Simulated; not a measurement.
# The substitutional impurity S_O in SrO (Fm-3m) at charge 0, part 2 of 2

Aim: the structure, spin and electronic states of S_O in SrO (Fm-3m) with charge 0. The model is a cell of 54 host atoms with 1 O taken out and 1 S put in.

Plane-wave PAW DFT, r2SCAN; relaxation and single points of a defect supercell.

So far: Starting point; Geometry, r2SCAN.

## (3) Single point

Level of this step: plane-wave PAW DFT, r2SCAN; single point of a neutral defect supercell on the structure relaxed with r2SCAN; PAW set soft_1.

Defect states can disperse in a cell of this size, so the energy is taken again at a 2×2×2 shifted mesh, on the relaxed structure. This run also reports how far each state near the gap is spread.

The sampling is now a 2×2×2 shifted mesh.

The input, q0.point/input.yaml:

```yaml
crystal:
  checkpoint: "../q0.relax.run"
  host: checkpoint
basis:
  ecutwfc: 500
  xc_grid: 2
hamiltonian:
  xc: r2scan
  pseudopotentials: { kind: paw, paw: { folder: soft_1 } }
kpoints:
  mp_grid: { grid: [2, 2, 2], shift: [0.5, 0.5, 0.5] }
scf:
  occupations: { method: fermi_dirac, width: 0.01 }
  max_iter: 100
output:
  forces: true
  eigenvalues: true
  charged_corrections:
    epsilon: 3.86
    static_epsilon: 21.43
    defect_position: [0.666667, 0.666667, 0.333333]
  eigenstates: { localisation: true }
  populations: true
  band_densities: [{ bands: [v1, v1] }, { bands: [c1, c1] }]
  write_density: true
  write_potential: true
  volumetric_format: npy
checkpoint:
  read: "../q0.relax.run"
  write: "../q0.point.run"
  compress: false
  write_wavefunctions: false
  write_every: 100000
```

Launch:

```bash
$ dft run input.yaml --threads 4 --pin off --max-ram 15073MiB --backend cpu --events-out ev --progress --plain --runs-dir out
```

Numbers of over 12 decimals in the logs are rounded to 6 here.

Output:

```text
[...]
crystal.checkpoint: the structure is that of <dir>, a `relax` run, at its step 4: its result, under r2scan at a charge of 0 e; 54 atoms read, 0 with a starting moment; crystal.structure_sha256 for this input is
[...]
Crystal: 54 atoms, lattice volume = 927.516 Å³
Basis set: ecut = 500 eV, 23505 PW (Γ), exchange–correlation on 160×160×160 points (8 copies of the dense FFT grid, shifted against one another)
Bands: 270, of which v1, the nominal top of the filled ones, is band 216 counted from 1 (215 counted from 0)
Symmetry: 1 space group operations
[...]
k-points: 4 of 8 (time reversal used)
[...]
Stability of the state it starts from, as read at its close in the unpolarized treatment: not read negative (Ritz values of 1 − χ₀K, real part plus size of imaginary part, from 1.0 to 1.7, by its mixing steps under no symmetry)
[...]
SCF iter   1: F=—  HF=-111768.190213 eV  |F-HF|=—  |Δ(HF+E_count)|=         —  Δρ=6.00e-4  dr2=3.59e-3  dr2_τ=1.89e-4  ethr=4.60e-7  ⟨swp⟩=11.2  Hψ=10667  notcnv=0  defer=26
eigensolver tolerance schedule calibrated: the retry pair's looser diagonalisation under-reported the residual by θ = 0.45 (0.12/decade); [...]
[...]
SCF iter   2: F=—  HF=-111768.189474 eV  |F-HF|=—  |Δ(HF+E_count)|=   7.39e-4  Δρ=2.93e-4  dr2=3.83e-4  dr2_τ=1.41e-4  ethr=4.60e-7  ⟨swp⟩=2.0  Hψ=1990  notcnv=0  defer=41
[...]
SCF iter   6: F=-111768.191202 eV  HF=-111768.191202 eV  |F-HF|=5.54e-8  |Δ(HF+E_count)|=   2.51e-8  Δρ=3.62e-6  dr2=9.11e-8  dr2_τ=1.22e-8  ethr=1.70e-11  ⟨swp⟩=20.5  Hψ=10466  notcnv=0
SCF 1 converged in 6 iterations: F = -111768.191202 eV  dr2 = 9.11e-8
[...]
SCF converged after 6 iterations
Free energy (F): -111768.191202 eV
[...]
Internal energy: -111768.191202 eV  (E = F + TS)
E sigma→0 (E₀):  -111768.191202 eV
Fermi energy:    9.618097 eV
[...]
--- Forces (eV/Å), atoms counted from 1 ---
  atom   1  Sr    -0.00616270    -0.00609746     0.00090247
  atom   2  O     -0.00200941    -0.00208199    -0.00167896
  [... 13 atoms left out ...]
  atom  16  O      0.00029716     0.00249091     0.00278095
  [... 10 atoms left out ...]
  atom  27  Sr    -0.00426265    -0.00237040     0.00931315
  [... 3 atoms left out ...]
  atom  31  Sr    -0.00264103     0.00869198    -0.00250926
  [... 1 atom left out ...]
  atom  33  Sr    -0.00867871     0.00318684     0.00329393
  [... 9 atoms left out ...]
  atom  43  Sr     0.00905225    -0.00243486    -0.00304425
  [... 1 atom left out ...]
  atom  45  Sr     0.00196611    -0.00828347     0.00313423
  [... 2 atoms left out ...]
  atom  48  O      0.00017605     0.00178824    -0.00237884
  atom  49  Sr     0.00342201     0.00259436    -0.00886641
  [... 2 atoms left out ...]
  atom  52  S     -0.00031029    -0.00006497    -0.00039808
  [... 1 atom left out ...]
  atom  54  O      0.00376072     0.00322514    -0.00028125
  max |Σ_I F_I| component: 2.11e-3 eV/Å
--- Band table (eV) ---
[...]
[... further k-points left out ...]
--- Löwdin populations: 54 sites ---
  site symbol       q [e]
     0     Sr      8.3316
     1      O      7.3838
  [... 13 atoms left out ...]
    15      O      7.3750
  [... 10 atoms left out ...]
    26     Sr      8.3423
  [... 3 atoms left out ...]
    30     Sr      8.3423
  [... 1 atom left out ...]
    32     Sr      8.3423
  [... 9 atoms left out ...]
    42     Sr      8.3423
  [... 1 atom left out ...]
    44     Sr      8.3423
  [... 2 atoms left out ...]
    47      O      7.3751
    48     Sr      8.3423
  [... 2 atoms left out ...]
    51      S      7.3398
  [... 1 atom left out ...]
    53      O      7.3750
  spilling = 0.018135 (of n_electrons = 432.000000)
--- Band densities, each state counted as filled ---
  window                                       electrons  max residual (eV)  cut levels
  bands: [v1, v1]                               2.000000             3.1e-9           1
  bands: [c1, c1]                               2.000000             3.1e-4           1
```

Wall time 2.2 min (4 threads of Arm Neoverse V1, shared host); peak memory 5.6 GiB; 8.4 min of CPU time.

Under r2SCAN at a 2×2×2 shifted mesh the largest force component on this structure is 0.01 eV/Å.

States next to the filling edge at the first k-point, on the run's own zero (eigenstates.tsv). The participation number counts the atoms that a state is spread over, of 54; bands count from 0.

```csv
spin,band,energy (eV),occupation,participation,largest share on,share
both,210,7.450,2.00,21.9,O4,0.07
both,211,7.505,2.00,20.7,O6,0.07
both,212,7.505,2.00,20.7,O6,0.07
both,213,7.558,2.00,8.8,S52,0.30
both,214,7.642,2.00,10.2,S52,0.26
both,215,7.642,2.00,10.2,S52,0.26
both,216,11.819,0.00,49.1,Sr27,0.03
both,217,11.819,0.00,49.1,Sr31,0.03
both,218,11.901,0.00,47.9,S52,0.04
both,219,12.288,0.00,48.1,Sr31,0.03
both,220,12.288,0.00,48.1,Sr33,0.03
```

Under r2SCAN at the first k-point of a 2×2×2 shifted mesh, the highest filled state is spread over 10 of 54 atoms, and the lowest empty one, 4.18 eV above it, is spread over 49 of 54 atoms.

Löwdin populations of the atoms near the centre, and their excess over far atoms of the same element, which can also hold differences between inequivalent host sites (the log counts sites from 0):

```csv
atom,distance from the centre (Å),electrons,excess
S52,0.01,7.340,-
Sr45,2.74,8.342,0.011
Sr33,2.75,8.342,0.011
Sr27,2.75,8.342,0.011
Sr49,2.75,8.342,0.011
Sr43,2.76,8.342,0.011
Sr31,2.76,8.342,0.011
O54,3.68,7.375,-0.004
```

Smooth density of the highest filled band in the ac plane at fractional y = 0.667, through the centre, with atoms of O and S within 0.45 Å of it.

Ten steps, logarithmic in the rise over the least value, from '0' (0.00 Å⁻³) to '9' (0.12 Å⁻³), each cell a mean:
```
8974100000121000001366421000123
5764210000000000000134421000001
2343210000000000000011210000000
0111100000000000000000000000000
0000001222000000001100000000000
0000012455200000012221000000000
0000012578610000012454200000011
2000001368874200002576410000012
2200000012897420001366421000000
0100000001466420000124321000000
0000000000123210111000110000000
0000000000000002343310000000000
0000000000000013566642000000000
1000000111100024678875210000111
4210001234431013579986431001244
7531000246763101468865764200246
6642000125664200135658987420025
3332100001233200002468998631001
0111000000011100000246787531000
0000000000000000000023555421000
0000000000000000000000222210111
2000000000000000011220000002444
5100000001100000012454100002578
8521000002210000002576310001479
```
Columns run along a (10.9 Å), rows up along c (10.9 Å). Atoms in or near the plane, at fractional coordinates: O at (0.00, 0.00), O at (0.00, 0.33), O at (0.00, 0.67), O at (0.33, 0.00), O at (0.33, 0.33), O at (0.33, 0.67), O at (0.67, 0.00), S at (0.67, 0.33), O at (0.67, 0.67).

Smooth density of the lowest empty band in the ac plane at fractional y = 0.667, through the centre, with atoms of O and S within 0.45 Å of it.

Values in units of 1e-3 Å⁻³, 13 rows by 16 columns, each cell a mean:
```
0.9 0.6 1.7 2.1 1.0 1.0 0.6 1.3 2.3 1.4 1.3 0.8 1.0 2.6 2.3 1.1
1.3 1.3 2.1 2.9 2.3 1.4 1.3 1.7 2.6 2.7 1.7 1.2 1.4 2.7 3.7 2.4
1.8 2.7 2.7 1.8 1.4 1.7 3.0 3.4 2.1 1.4 1.5 2.2 2.8 2.2 1.7 1.5
0.9 1.6 2.3 1.2 0.5 1.0 1.5 3.0 2.1 0.7 1.0 1.1 2.1 2.1 0.9 0.6
1.2 0.6 1.9 1.9 1.0 1.3 0.5 1.5 2.2 1.0 1.5 1.1 1.1 2.2 1.4 1.0
0.9 0.9 2.0 3.7 2.6 1.1 0.8 1.6 3.1 2.9 1.4 0.8 1.2 2.9 3.4 1.6
2.0 2.4 2.3 2.5 2.5 2.1 2.6 2.8 2.8 3.1 2.6 2.1 2.2 2.3 2.6 2.2
1.1 2.2 2.6 1.2 0.7 0.9 1.9 3.4 2.9 2.1 2.1 2.0 2.5 2.0 0.9 0.7
1.7 1.0 1.9 1.5 1.0 1.9 0.8 1.8 2.5 2.1 1.0 1.5 2.3 2.3 1.1 1.2
0.7 0.7 1.7 2.7 1.5 0.9 0.7 1.2 2.4 2.2 2.0 1.9 2.4 3.2 2.8 1.2
2.0 2.3 2.2 2.5 2.4 1.9 2.2 2.3 2.3 2.3 2.3 2.8 2.9 2.8 3.1 2.4
1.7 3.4 3.2 1.5 1.0 1.2 2.5 3.6 2.1 1.0 1.0 2.1 3.5 2.6 1.3 1.0
1.2 1.3 2.4 1.3 0.6 1.3 0.9 2.1 1.9 0.7 1.4 1.0 1.7 2.2 0.9 0.6
```
Columns run along a (10.9 Å), rows up along c (10.9 Å). Atoms in or near the plane, at fractional coordinates: O at (0.00, 0.00), O at (0.00, 0.33), O at (0.00, 0.67), O at (0.33, 0.00), O at (0.33, 0.33), O at (0.33, 0.67), O at (0.67, 0.00), S at (0.67, 0.33), O at (0.67, 0.67).

Electrostatic potential energy in the ac plane at fractional y = 0.667, through the centre, with atoms of O and S within 0.45 Å of it. With pseudopotentials it is smooth inside the atoms' cores, unlike the true potential.

Ten even steps from '0' (-29 eV) to '9' (13 eV), each cell a mean:
```
0059999995104999999610289999983
6589999999767999999986699999999
9999999999999999999999999999999
9999999999999999999999999999999
9999999999999999999999999999999
9999999999999999999999999999999
5999999962479999998336999999953
0389999960017999998200499999940
0169999994115999999720289999983
7689999999878999999997799999999
9999999999999999999999999999999
9999999999999999999999999999999
9999999999999999999999999999999
9999999999999999997678999999999
5899999963489999984003799999953
0289999960027999994010279999950
0159999994004999998300058999983
7689999999768999999853268999999
9999999999999999999998889999999
9999999999999999999999999999999
9999999999999999999999999999999
9999999999999999999999999999999
5999999973479999998447999999963
0389999960017999998200699999940
```
Columns run along a (10.9 Å; values clipped at the 3rd and 97th percentile), rows up along c (10.9 Å). Atoms in or near the plane, at fractional coordinates: O at (0.00, 0.00), O at (0.00, 0.33), O at (0.00, 0.67), O at (0.33, 0.00), O at (0.33, 0.33), O at (0.33, 0.67), O at (0.67, 0.00), S at (0.67, 0.33), O at (0.67, 0.67).

From the caveats of place-levels on the r2SCAN run of this state at a 2×2×2 shifted mesh, each cut to its opening words:

- charge 0: its alignment with the host at atomic sites is doubtful: the cell is too small to show whether the defect's potential has decayed: take a larger one

## (4) Results

- charge: 0
- total moment: none, the run has no spin polarisation
- energy gained in the first finished relaxation of this state as set up: 2.09 eV, from the randomly displaced start
- largest displacement from the ideal sites: 0.17 Å
- neighbours of S52: Sr 2.75, Sr 2.75, Sr 2.75, Sr 2.75, Sr 2.75, Sr 2.75 Å
- move of S52 off its site: 0.00 Å
- highest filled state at the first k-point: spread over 10 of 54 atoms
- lowest empty state at the first k-point: 4.18 eV above it, spread over 49 of 54 atoms

In words: At charge 0 the cell relaxes by 2.09 eV from its start (a figure that depends in part on that start) in its first finished relaxation; after the last one (r2SCAN) atoms stand up to 0.17 Å from the ideal sites; at the first k-point the highest filled state is spread over 10 of 54 atoms and the lowest empty one lies 4.18 eV above it. place-levels (r2SCAN) holds charge 0 at 0 μB, and puts (+1/0) at 0.00 eV (with band filling) and (0/−1) at 3.83 eV (with band filling) above the valence top, with a gap of 3.80 eV. The energy fell by 2.087 eV from the randomly displaced start; against the sites as typed, Sr33 ends farthest off, by 0.17 Å, once the mean shift is taken out. Keep in mind: r2SCAN makes the gap too small and tends to spread out bound carriers.

[Logs are printed without paths, hosts, clocks, repeated set-up lines and the standing remarks that a program may print on its own settings, such as how far it seeks lower states.]

[Hosts, paths, dates, database ids (printed as entryN), source tags and the programs' standing remarks are cut or masked in the printed files.]

[A defect's name tells the site on which it was built; relaxed atoms can leave that site.]

[For some hosts the program warned that the k-mesh of the response run may be too coarse for force constants and the static dielectric constant; such warnings are not shown here.]
